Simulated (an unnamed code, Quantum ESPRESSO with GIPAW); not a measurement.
**Shieldings and field gradients in NaOH**

Wanted: NMR shieldings and quadrupolar couplings for each site of NaOH.

Program: Quantum ESPRESSO with GIPAW 8.0dev (patched build). Level of theory: DFT, PBEsol, plane-wave PAW (pslibrary 1.0.0 recipes), scalar-relativistic, GIPAW; a patched development version of the program. Results are calculated unless marked as measured.

## Step 1: The structure

It takes space group P2_1/m (No. 11, monoclinic). Conventional cell: a = 3.345 Å, b = 3.445 Å, c = 5.858 Å, α = 90.00°, β = 102.58°, γ = 90.00°. Nearest to Na lie 5 O at 2.32 to 2.44 Å. Nearest to O lie 1 H at 0.98 Å and 5 Na at 2.32 to 2.44 Å. Nearest to H lie 1 O at 0.98 Å. Farther neighbours and most contacts between anions are not listed.

Structure file:

```cif
data_structure
_symmetry_space_group_name_H-M 'P 1'
_symmetry_Int_Tables_number 1
_cell_length_a 3.3450
_cell_length_b 3.4450
_cell_length_c 5.8575
_cell_angle_alpha 90.000
_cell_angle_beta 102.577
_cell_angle_gamma 90.000
_cell_volume 65.88
loop_
_atom_site_label
_atom_site_type_symbol
_atom_site_fract_x
_atom_site_fract_y
_atom_site_fract_z
_atom_site_occupancy
Na1 Na 0.31838 0.25000 0.17388 1
Na2 Na 0.68162 0.75000 0.82612 1
O3 O 0.16678 0.25000 0.76822 1
O4 O 0.83322 0.75000 0.23178 1
H5 H 0.06376 0.25000 0.59916 1
H6 H 0.93624 0.75000 0.40084 1
```

The cell is an entry of the Crystallography Open Database; it need not be the form that is stable at ambient conditions.

This structure had its atoms relaxed beforehand (DFT, PBEsol, plane-wave PAW (pslibrary 1.0.0 recipes), Quantum ESPRESSO with GIPAW), starting from the database entry, since shieldings follow bond lengths closely.

## Step 2: Ground state

GIPAW is a response on top of the ground state, so the wavefunctions come first. Their errors pass straight into the induced current, hence the tight threshold. No empty states are asked for: the response is solved without them. The mesh has a spacing of 0.28 Å⁻¹ at most. The PAW files were made with ld1.x from the pslibrary 1.0.0 recipes, with GIPAW reconstruction switched on.

Input file scf.in:

```
&control
  calculation = 'scf'
  prefix = 'x'
  outdir = './tmp/'
  pseudo_dir = './'
/
&system
  ibrav = 0
  nat = 6
  ntyp = 3
  ecutwfc = 75
  ecutrho = 450
  nbnd = 16
/
&electrons
  conv_thr = 1.0d-10
  mixing_beta = 0.7
  electron_maxstep = 100
/
ATOMIC_SPECIES
  Na 22.990 Na.pbesol-spn-kjpaw_psl.1.0.0-gipaw.UPF
  O 15.999 O.pbesol-n-kjpaw_psl.1.0.0-gipaw.UPF
  H 1.008 H.pbesol-kjpaw_psl.1.0.0-gipaw.UPF
CELL_PARAMETERS angstrom
  3.34500000 0.00000000 0.00000000
  0.00000000 3.44500000 0.00000000
  -1.27549233 0.00000000 5.71695181
ATOMIC_POSITIONS crystal
  Na 0.31837803 0.25000000 0.17388047
  Na 0.68162197 0.75000000 0.82611953
  O 0.16677621 0.25000000 0.76822298
  O 0.83322379 0.75000000 0.23177702
  H 0.06376444 0.25000000 0.59915936
  H 0.93623556 0.75000000 0.40084064
K_POINTS automatic
  7 7 4 1 1 1
```

The run is started by

```bash
> mpirun -np 4 pw.x -nk 4 -in scf.in > scf.out
```

The program printed:

```text
using ibrav=0 with symmetry is DISCOURAGED, use correct ibrav instead

     bravais-lattice index     =            0
     lattice parameter (alat)  =       6.3211  a.u.
     unit-cell volume          =     444.5765 (a.u.)^3
     number of atoms/cell      =            6
     number of atomic types    =            3
     number of electrons       =        32.00
     number of Kohn-Sham states=           16
     kinetic-energy cutoff     =      75.0000  Ry
     charge density cutoff     =     450.0000  Ry
     scf convergence threshold =      1.0E-10
     mixing beta               =       0.7000
     number of iterations used =            8  plain     mixing
     Exchange-correlation= SLA-PW-PSX-PSC
                           (   1   4  10   8   0   0   0)
[...]
Na                9.00    22.99000     Na( 1.00)
     O                 6.00    15.99900     O ( 1.00)
     H                 1.00     1.00800     H ( 1.00)

      4 Sym. Ops., with inversion, found ( 2 have fractional translation)
[...]
number of k points=    56
[...]
Dense  grid:    71681 G-vectors     FFT dimensions: (  45,  48,  75)

     Smooth grid:    39025 G-vectors     FFT dimensions: (  36,  36,  64)

     Initial potential from superposition of free atoms

     starting charge      31.9871, renormalised to      32.0000
     Starting wfcs are   20 randomized atomic wfcs

     Self-consistent Calculation

     iteration #  1     ecut=    75.00 Ry     beta= 0.70
     Davidson diagonalization with overlap
     ethr =  1.00E-02,  avg # of iterations =  2.0

     total energy              =    -301.11998542 Ry
     estimated scf accuracy    <       1.29920942 Ry

     iteration #  2     ecut=    75.00 Ry     beta= 0.70
     Davidson diagonalization with overlap
     ethr =  4.06E-03,  avg # of iterations =  6.4

     total energy              =    -301.58971769 Ry
     estimated scf accuracy    <       1.62184722 Ry

     iteration #  3     ecut=    75.00 Ry     beta= 0.70
     Davidson diagonalization with overlap
     ethr =  4.06E-03,  avg # of iterations =  2.0

     total energy              =    -301.40872527 Ry
     estimated scf accuracy    <       0.42053830 Ry

[...]
c_bands: 1 eigenvalues not converged on the other pools
[...]
total energy              =    -301.84254937 Ry
[...]
iteration # 28     ecut=    75.00 Ry     beta= 0.70
     Davidson diagonalization with overlap
     ethr =  1.17E-12,  avg # of iterations =  1.5

     total energy              =    -301.84254937 Ry
     estimated scf accuracy    <          3.4E-10 Ry

     iteration # 29     ecut=    75.00 Ry     beta= 0.70
     Davidson diagonalization with overlap
     ethr =  1.07E-12,  avg # of iterations =  5.2

     End of self-consistent calculation
     [one-electron energies left out]

!    total energy              =    -301.84254937 Ry
     total all-electron energy =      -950.833305 Ry
     estimated scf accuracy    <          5.3E-11 Ry

     The total energy is the sum of the following terms:
     one-electron contribution =    -182.32152419 Ry
     hartree contribution      =     104.63295168 Ry
     xc contribution           =     -45.10938029 Ry
     ewald contribution        =    -132.19334290 Ry
     one-center paw contrib.   =     -46.85125367 Ry

     convergence has been achieved in  29 iterations
[...]
JOB DONE.
```

It converged in 29 cycles to an estimated accuracy of 5e-11 Ry, on 56 irreducible k-points.

## Step 3: Magnetic response

A uniform field breaks periodicity, so gipaw.x applies it as a wave of small q and takes the limit. It solves for the first-order states, builds the induced current and gets the field at each nucleus by Biot–Savart; the PAW spheres add what the smooth waves miss near the nuclei. pawproj makes the reconstruction use the PAW data sets' own projectors.

Input file nmr.in:

```
&inputgipaw
  job = 'nmr'
  prefix = 'x'
  tmp_dir = './tmp/'
  restart_mode = 'from_scratch'
  verbosity = 'low'
  q_gipaw = 0.01
  spline_ps = .true.
  conv_threshold = 1.0d-11
  use_nmr_macroscopic_shape = .false.
  pawproj(1) = .true.
  pawproj(2) = .true.
  pawproj(3) = .true.
/
```

The run is started by

```bash
> mpirun -np 4 gipaw.x -in nmr.in > nmr.out
```

The program printed:

```text
[banner, memory and clock lines left out]
[a note of our patched build left out]

     Parallelizing q-star over 1 images

     IMPORTANT: XC functional enforced from input :
     Exchange-correlation= PBESOL
                           (   1   4  10   8   0   0   0)
     Any further DFT definition will be discarded
     Please, verify this is what you really want

[...]
projs nearly linearly dependent: l=0  n1,n2= 1, 2  s=  0.99970544
[...]
alpha_pv=     97.3918 eV

     spline_ps is .false., expect some extrapolation errors

     q-space interpolation up to    90.00 Rydberg

     GIPAW job: nmr
     NMR macroscopic correction: no
[...]
Computing the magnetic susceptibility     isolve=0    ethr=  0.1000E-10
     Starting from scratch
     k-point #    1 of    56      pool #  1
[...]
End of magnetic susceptibility calculation

     f-sum rule (1st term):
           -25.6404          0.0000         -0.0077
             0.0000        -25.6411          0.0000
            -0.0075          0.0000        -25.7208

     f-sum rule (2nd term):
            -1.1346          0.0000          0.0077
             0.0000         -1.1340          0.0000
             0.0075          0.0000         -1.0555

     f-sum rule (should be   -26.7726):
           -26.7750          0.0000          0.0000
             0.0000        -26.7751          0.0000
             0.0000          0.0000        -26.7763

[... susceptibilities left out ...]
     Contributions to the NMR chemical shifts: -------------------------------

     Macroscopic shape contribution in ppm:                    0.00
             0.0000          0.0000          0.0000
             0.0000          0.0000          0.0000
             0.0000          0.0000          0.0000

     Core contribution in ppm:

     Atom  1  Na  pos: (  0.252075  0.257474  0.297180)  core sigma:         376.66
     Atom  2  Na  pos: (  0.366612  0.772422  1.411924)  core sigma:         376.66
     Atom  3  O   pos: ( -0.126157  0.257474  1.312973)  core sigma:         270.50
     Atom  4  O   pos: (  0.744844  0.772422  0.396131)  core sigma:         270.50
     Atom  5  H   pos: ( -0.164703  0.257474  1.024025)  core sigma:           0.00
     Atom  6  H   pos: (  0.783390  0.772422  0.685078)  core sigma:           0.00

     Bare contribution in ppm:

     Atom  1  Na  pos: (  0.252075  0.257474  0.297180)  bare sigma:         123.67
[...]
Atom  2  Na  pos: (  0.366612  0.772422  1.411924)  bare sigma:         123.67
[...]
Atom  3  O   pos: ( -0.126157  0.257474  1.312973)  bare sigma:          74.76
[...]
Atom  4  O   pos: (  0.744844  0.772422  0.396131)  bare sigma:          74.76
[...]
Atom  5  H   pos: ( -0.164703  0.257474  1.024025)  bare sigma:          25.08
[...]
Atom  6  H   pos: (  0.783390  0.772422  0.685078)  bare sigma:          25.08
[...]
Diamagnetic contribution in ppm:

     Atom  1  Na  pos: (  0.252075  0.257474  0.297180)  dia sigma:         108.07
[...]
Atom  2  Na  pos: (  0.366612  0.772422  1.411924)  dia sigma:         108.07
[...]
Atom  3  O   pos: ( -0.126157  0.257474  1.312973)  dia sigma:          17.56
[...]
Atom  4  O   pos: (  0.744844  0.772422  0.396131)  dia sigma:          17.56
[...]
Atom  5  H   pos: ( -0.164703  0.257474  1.024025)  dia sigma:           1.05
[...]
Atom  6  H   pos: (  0.783390  0.772422  0.685078)  dia sigma:           1.05
[...]
Paramagnetic contribution in ppm:

     Atom  1  Na  pos: (  0.252075  0.257474  0.297180)  para sigma:         573.17
[...]
Atom  2  Na  pos: (  0.366612  0.772422  1.411924)  para sigma:         573.17
[...]
Atom  3  O   pos: ( -0.126157  0.257474  1.312973)  para sigma:         119.70
[...]
Atom  4  O   pos: (  0.744844  0.772422  0.396131)  para sigma:         119.70
[...]
Atom  5  H   pos: ( -0.164703  0.257474  1.024025)  para sigma:           0.00
[...]
Atom  6  H   pos: (  0.783390  0.772422  0.685078)  para sigma:           0.00
[...]
Paramagnetic US occ-occ contribution in ppm:

     Atom  1  Na  pos: (  0.252075  0.257474  0.297180)  para_oo sigma:          -2.19
[...]
Atom  2  Na  pos: (  0.366612  0.772422  1.411924)  para_oo sigma:          -2.19
[...]
Atom  3  O   pos: ( -0.126157  0.257474  1.312973)  para_oo sigma:          -0.66
[...]
Atom  4  O   pos: (  0.744844  0.772422  0.396131)  para_oo sigma:          -0.66
[...]
Atom  5  H   pos: ( -0.164703  0.257474  1.024025)  para_oo sigma:           0.00
[...]
Atom  6  H   pos: (  0.783390  0.772422  0.685078)  para_oo sigma:           0.00
[...]
Paramagnetic US L_R Q_R contribution in ppm:

     Atom  1  Na  pos: (  0.252075  0.257474  0.297180)  para_lq sigma:        -662.00
[...]
Atom  2  Na  pos: (  0.366612  0.772422  1.411924)  para_lq sigma:        -662.00
[...]
Atom  3  O   pos: ( -0.126157  0.257474  1.312973)  para_lq sigma:        -218.74
[...]
Atom  4  O   pos: (  0.744844  0.772422  0.396131)  para_lq sigma:        -218.74
[...]
Atom  5  H   pos: ( -0.164703  0.257474  1.024025)  para_lq sigma:           0.00
[...]
Atom  6  H   pos: (  0.783390  0.772422  0.685078)  para_lq sigma:           0.00
[...]
Total NMR chemical shifts in ppm: ---------------------------------------
     (adopting the Simpson convention for anisotropy and asymmetry)-----------

     Atom  1  Na  pos: (  0.252075  0.257474  0.297180)  Total sigma:         517.38
           520.9676         -0.0000         -0.0509
            -0.0000        523.2727          0.0000
             0.1812          0.0000        507.8989

     Na      1    anisotropy:    -14.22    eta:    0.2431
[...]
Atom  2  Na  pos: (  0.366612  0.772422  1.411924)  Total sigma:         517.38
[... its tensor is left out ...]
     Atom  3  O   pos: ( -0.126157  0.257474  1.312973)  Total sigma:         263.12
           246.6548         -0.0000          7.9222
             0.0000        250.8107         -0.0000
             4.4343          0.0000        291.9038

     O       3    anisotropy:     44.41    eta:    0.1683
[...]
Atom  4  O   pos: (  0.744844  0.772422  0.396131)  Total sigma:         263.12
[... its tensor is left out ...]
     Atom  5  H   pos: ( -0.164703  0.257474  1.024025)  Total sigma:          26.13
            19.8023          0.0000          2.1138
             0.0000         21.7525          0.0000
             2.2474          0.0000         36.8267

     H       5    anisotropy:     16.46    eta:    0.2027
[...]
Atom  6  H   pos: (  0.783390  0.772422  0.685078)  Total sigma:          26.13
[... its tensor is left out ...]
```

The f-sum rule is met to 0.0037 of 26.8 (0.01 %). Converged shieldings require that this miss be small, but a small miss does not prove them.

From the symmetric part of each tensor, with principal values σ11 ≤ σ22 ≤ σ33: σ_iso is their mean, the span is σ33 − σ11 and the skew 3(σ_iso − σ22)/span. (gipaw.x prints an anisotropy in another convention.)

```tsv
site	atom no.	atoms in cell	σ_iso (ppm)	span (ppm)	skew
Na	1	2	517.4	15.4	-0.70
O	3	2	263.1	46.9	0.79
H	5	2	26.13	17.57	0.75
```

The macroscopic shape term is switched off. For a spherical sample the valence susceptibility of this run would add about 7 ppm to every site, a rough estimate, since the susceptibility converges slowly and lacks part of the PAW terms. Differences within the crystal don't depend on it, but shieldings of different compounds can't be compared to better than a few ppm without it.

In this run the largest span is that of O (site symmetry m), with principal values 245.8, 250.8 and 292.7 ppm. On O the most shielded direction lies along its short bond to H: a field along the bond can't mix the bonding orbital with those across it, so the paramagnetic term is smallest there. On H the most shielded direction lies along its short bond to O.

How the isotropic values are made up (ppm). The core part is that of the free atom's core; bare is the current of the smooth valence states; the last two are what the PAW spheres add to the diamagnetic and the paramagnetic current:

```tsv
site	core	bare	reconstruction, dia	reconstruction, para
Na	376.7	123.7	108.1	-91.0
O	270.5	74.8	17.6	-99.7
H	0.0	25.1	1.0	0.0
```

## Step 4: Field gradients

23Na, 2H and 17O have a quadrupole moment, which couples to the field gradient and broadens the lines. The gradient is a property of the ground-state density and needs no response; it is taken from a second code that counts the whole PAW charge. C_Q = eQV_zz/h, with Q = 0.104 barn for 23Na, 0.00285783 barn for 2H, -0.02558 barn for 17O.

This step: DFT, PBEsol, plane-wave PAW, default files (PAW set soft_2), scalar-relativistic, field gradients (unnamed code), on the same atoms.

Input file input.yaml:

```yaml
crystal:
  lattice:
    - [3.345, 0.0, 0.0]
    - [0.0, 3.445, 0.0]
    - [-1.2754923347, 0.0, 5.7169518122]
  atoms:
    - { symbol: Na, position: [0.3183780309, 0.25, 0.1738804658] }
    - { symbol: Na, position: [0.6816219691, 0.75, 0.8261195342] }
    - { symbol: O, position: [0.1667762058, 0.25, 0.7682229848] }
    - { symbol: O, position: [0.8332237942, 0.75, 0.2317770152] }
    - { symbol: H, position: [0.063764443, 0.25, 0.5991593616] }
    - { symbol: H, position: [0.936235557, 0.75, 0.4008406384] }
kpoints:
  mp_grid: { grid: [7, 7, 4] }
scf:
  occupations: { method: fixed }
hamiltonian:
  xc: pbesol
  pseudopotentials: { kind: paw, frozen_core: stored }
output:
  forces: false
  stress: false
  efg:
    quadrupole_moments_barn: { Na: 0.104, O: -0.02558, H: 0.00285783 }
```

The run is started by

```bash
> dft run input.yaml --threads 4 --pin off --max-ram 8192MiB --backend cpu --events-out ev --progress --plain --runs-dir out
```

The program printed:

```text
[... set-up, SCF cycles and energies left out ...]
--- PAW observables at the nuclei: V_zz in 10²¹ V/m², potentials from the cell's mean, atoms counted from 1 ---
  atom   1  Na V_zz =    +1.483495   η = 0.1568   by run symmetry: allowed   C_q = +3.7306 MHz
  atom   2  Na V_zz =    +1.483495   η = 0.1568   by run symmetry: allowed   C_q = +3.7306 MHz
  atom   3  O  V_zz =   +14.549521   η = 0.0701   by run symmetry: allowed   C_q = -8.9992 MHz
  atom   4  O  V_zz =   +14.549521   η = 0.0701   by run symmetry: allowed   C_q = -8.9992 MHz
  atom   5  H  V_zz =    +4.400610   η = 0.0102   by run symmetry: allowed   C_q = +0.3041 MHz
  atom   6  H  V_zz =    +4.400610   η = 0.0102   by run symmetry: allowed   C_q = +0.3041 MHz
[the lines on potentials at the nuclei are left out]
```

Run time: 0.89 s. Hardware: 4 threads; peak memory 0.35 GiB; 2.9 s of CPU time.

Among nuclei of half-integer spin the second-order effect is largest for 17O on O (spin 5/2, C_Q -9.00 MHz): at 9.4 T it moves the centre of gravity of the MAS line by -165 ppm from δ_iso, and by a quarter of that at twice the field, by δ_Q = −(3/40)(C_Q/ν0)²(1 + η²/3)[I(I+1) − 3/4]/[I²(2I−1)²] × 10⁶ ppm with ν0 = 54.3 MHz.

## Step 5: Sites, surroundings and shifts

Spectra are read against a reference compound, and shifts rise as shieldings fall. A slope other than one corrects for the functional's tendency to overstate or understate differences of shielding. For ¹H and ⁷Li, with little paramagnetic shielding, slope and scatter come mostly from geometry, vibration and the shape term.

Reference lines, from the same functional and files: 23Na: δ = (539.3 − σ), zero at aqueous Na+, fitted to 4 measured values, from Na2Si2O5, NaCl, NaF and NaI, with a scatter of 2.1 ppm r.m.s., on σ without the shape term; 1H: δ = (29.97 − σ) / 1.233, zero at TMS, fitted to 10 measured values, from Ca(BH4)2, Ca(OH)2, CsH2PO4, LiBH4, LiH, MgH2, NaH and NH4H2PO4, with a scatter of 0.56 ppm r.m.s. (this compound left out), with σ taken with the shape term of a sphere (7.3 ppm here). Kinds of site that fitted badly were split off after the misses were seen, so the scatter is that of the points kept.

Covalently bonded atoms count as neighbours within 1.18 times the sum of their radii. Otherwise a cation's neighbours lie within 1.2 times its shortest bond (1.3 for large cations, each anion's radius taken off where they differ), and an anion's are the cations that count it.

```tsv
site	atom no.	atoms in cell	surroundings	bonds (Å)	δ_iso (ppm)	C_Q (MHz)	η_Q
Na	1	2	NaO5	2.32 to 2.44	21.9	3.73	0.16
O	3	2	hydroxyl; 6 neighbours	0.98 to 2.44	-	-9.00	0.07
H	5	2	bound to O	0.975	-2.77	0.304	0.01
```

Simulated spectrum: 23Na fast MAS, 11.7 T (131.8 MHz), central transition to second order, lines broadened by 0.8 ppm; rigid lattice, with dipolar and J couplings and satellite transitions left out.

δ (ppm), intensity and a bar:
```
     21.9       0.00 
     20.2       0.00 
     18.4       0.01 
     16.7       0.33 ##########
     15.1       0.58 #################
     13.4       0.75 ######################
     12.4       1.00 ##############################
     11.7       0.83 #########################
     10.1       0.60 ##################
      8.4       0.51 ###############
      6.7       0.47 ##############
      5.1       0.44 #############
      3.4       0.42 #############
      1.7       0.42 #############
      0.0       0.42 #############
     -1.6       0.43 #############
     -3.3       0.46 ##############
     -5.0       0.51 ###############
     -6.6       0.63 ###################
     -7.8       0.87 ##########################
     -8.3       0.72 ######################
    -10.0       0.47 ##############
    -11.6       0.27 ########
    -13.3       0.08 ##
    -15.0       0.07 ##
    -16.7       0.07 ##
    -18.3       0.07 ##
    -20.0       0.06 ##
    -21.7       0.06 ##
    -23.3       0.06 ##
    -25.0       0.06 ##
    -26.7       0.06 ##
    -28.3       0.03 #
    -30.0       0.00 
    -31.7       0.00 
    -33.3       0.00
```

Most prominent maxima (ppm: height): 12.4: 1.00, -7.8: 0.87.

Simulated spectrum, 1H MAS at 60 kHz, 7.05 T (300.2 MHz), lines broadened by 0.5 ppm; rigid lattice, with dipolar and J couplings left out: a single narrow line at -2.77 ppm.

(Continued in part 2 of 2.)

[Banner, clock, file and message-heading lines were taken out of the pw.x and gipaw.x logs.]

[Logs are printed without paths, hosts, clocks, repeated set-up lines and the standing remarks that a program may print on its own settings, such as how far it seeks lower states.]

[Hosts, paths, dates, database ids (printed as entryN), source tags and the programs' standing remarks are cut or masked in the printed files.]

[Where no reference line passes its bar on scatter, no shift is given, so a measured shift of this compound may stand uncompared.]
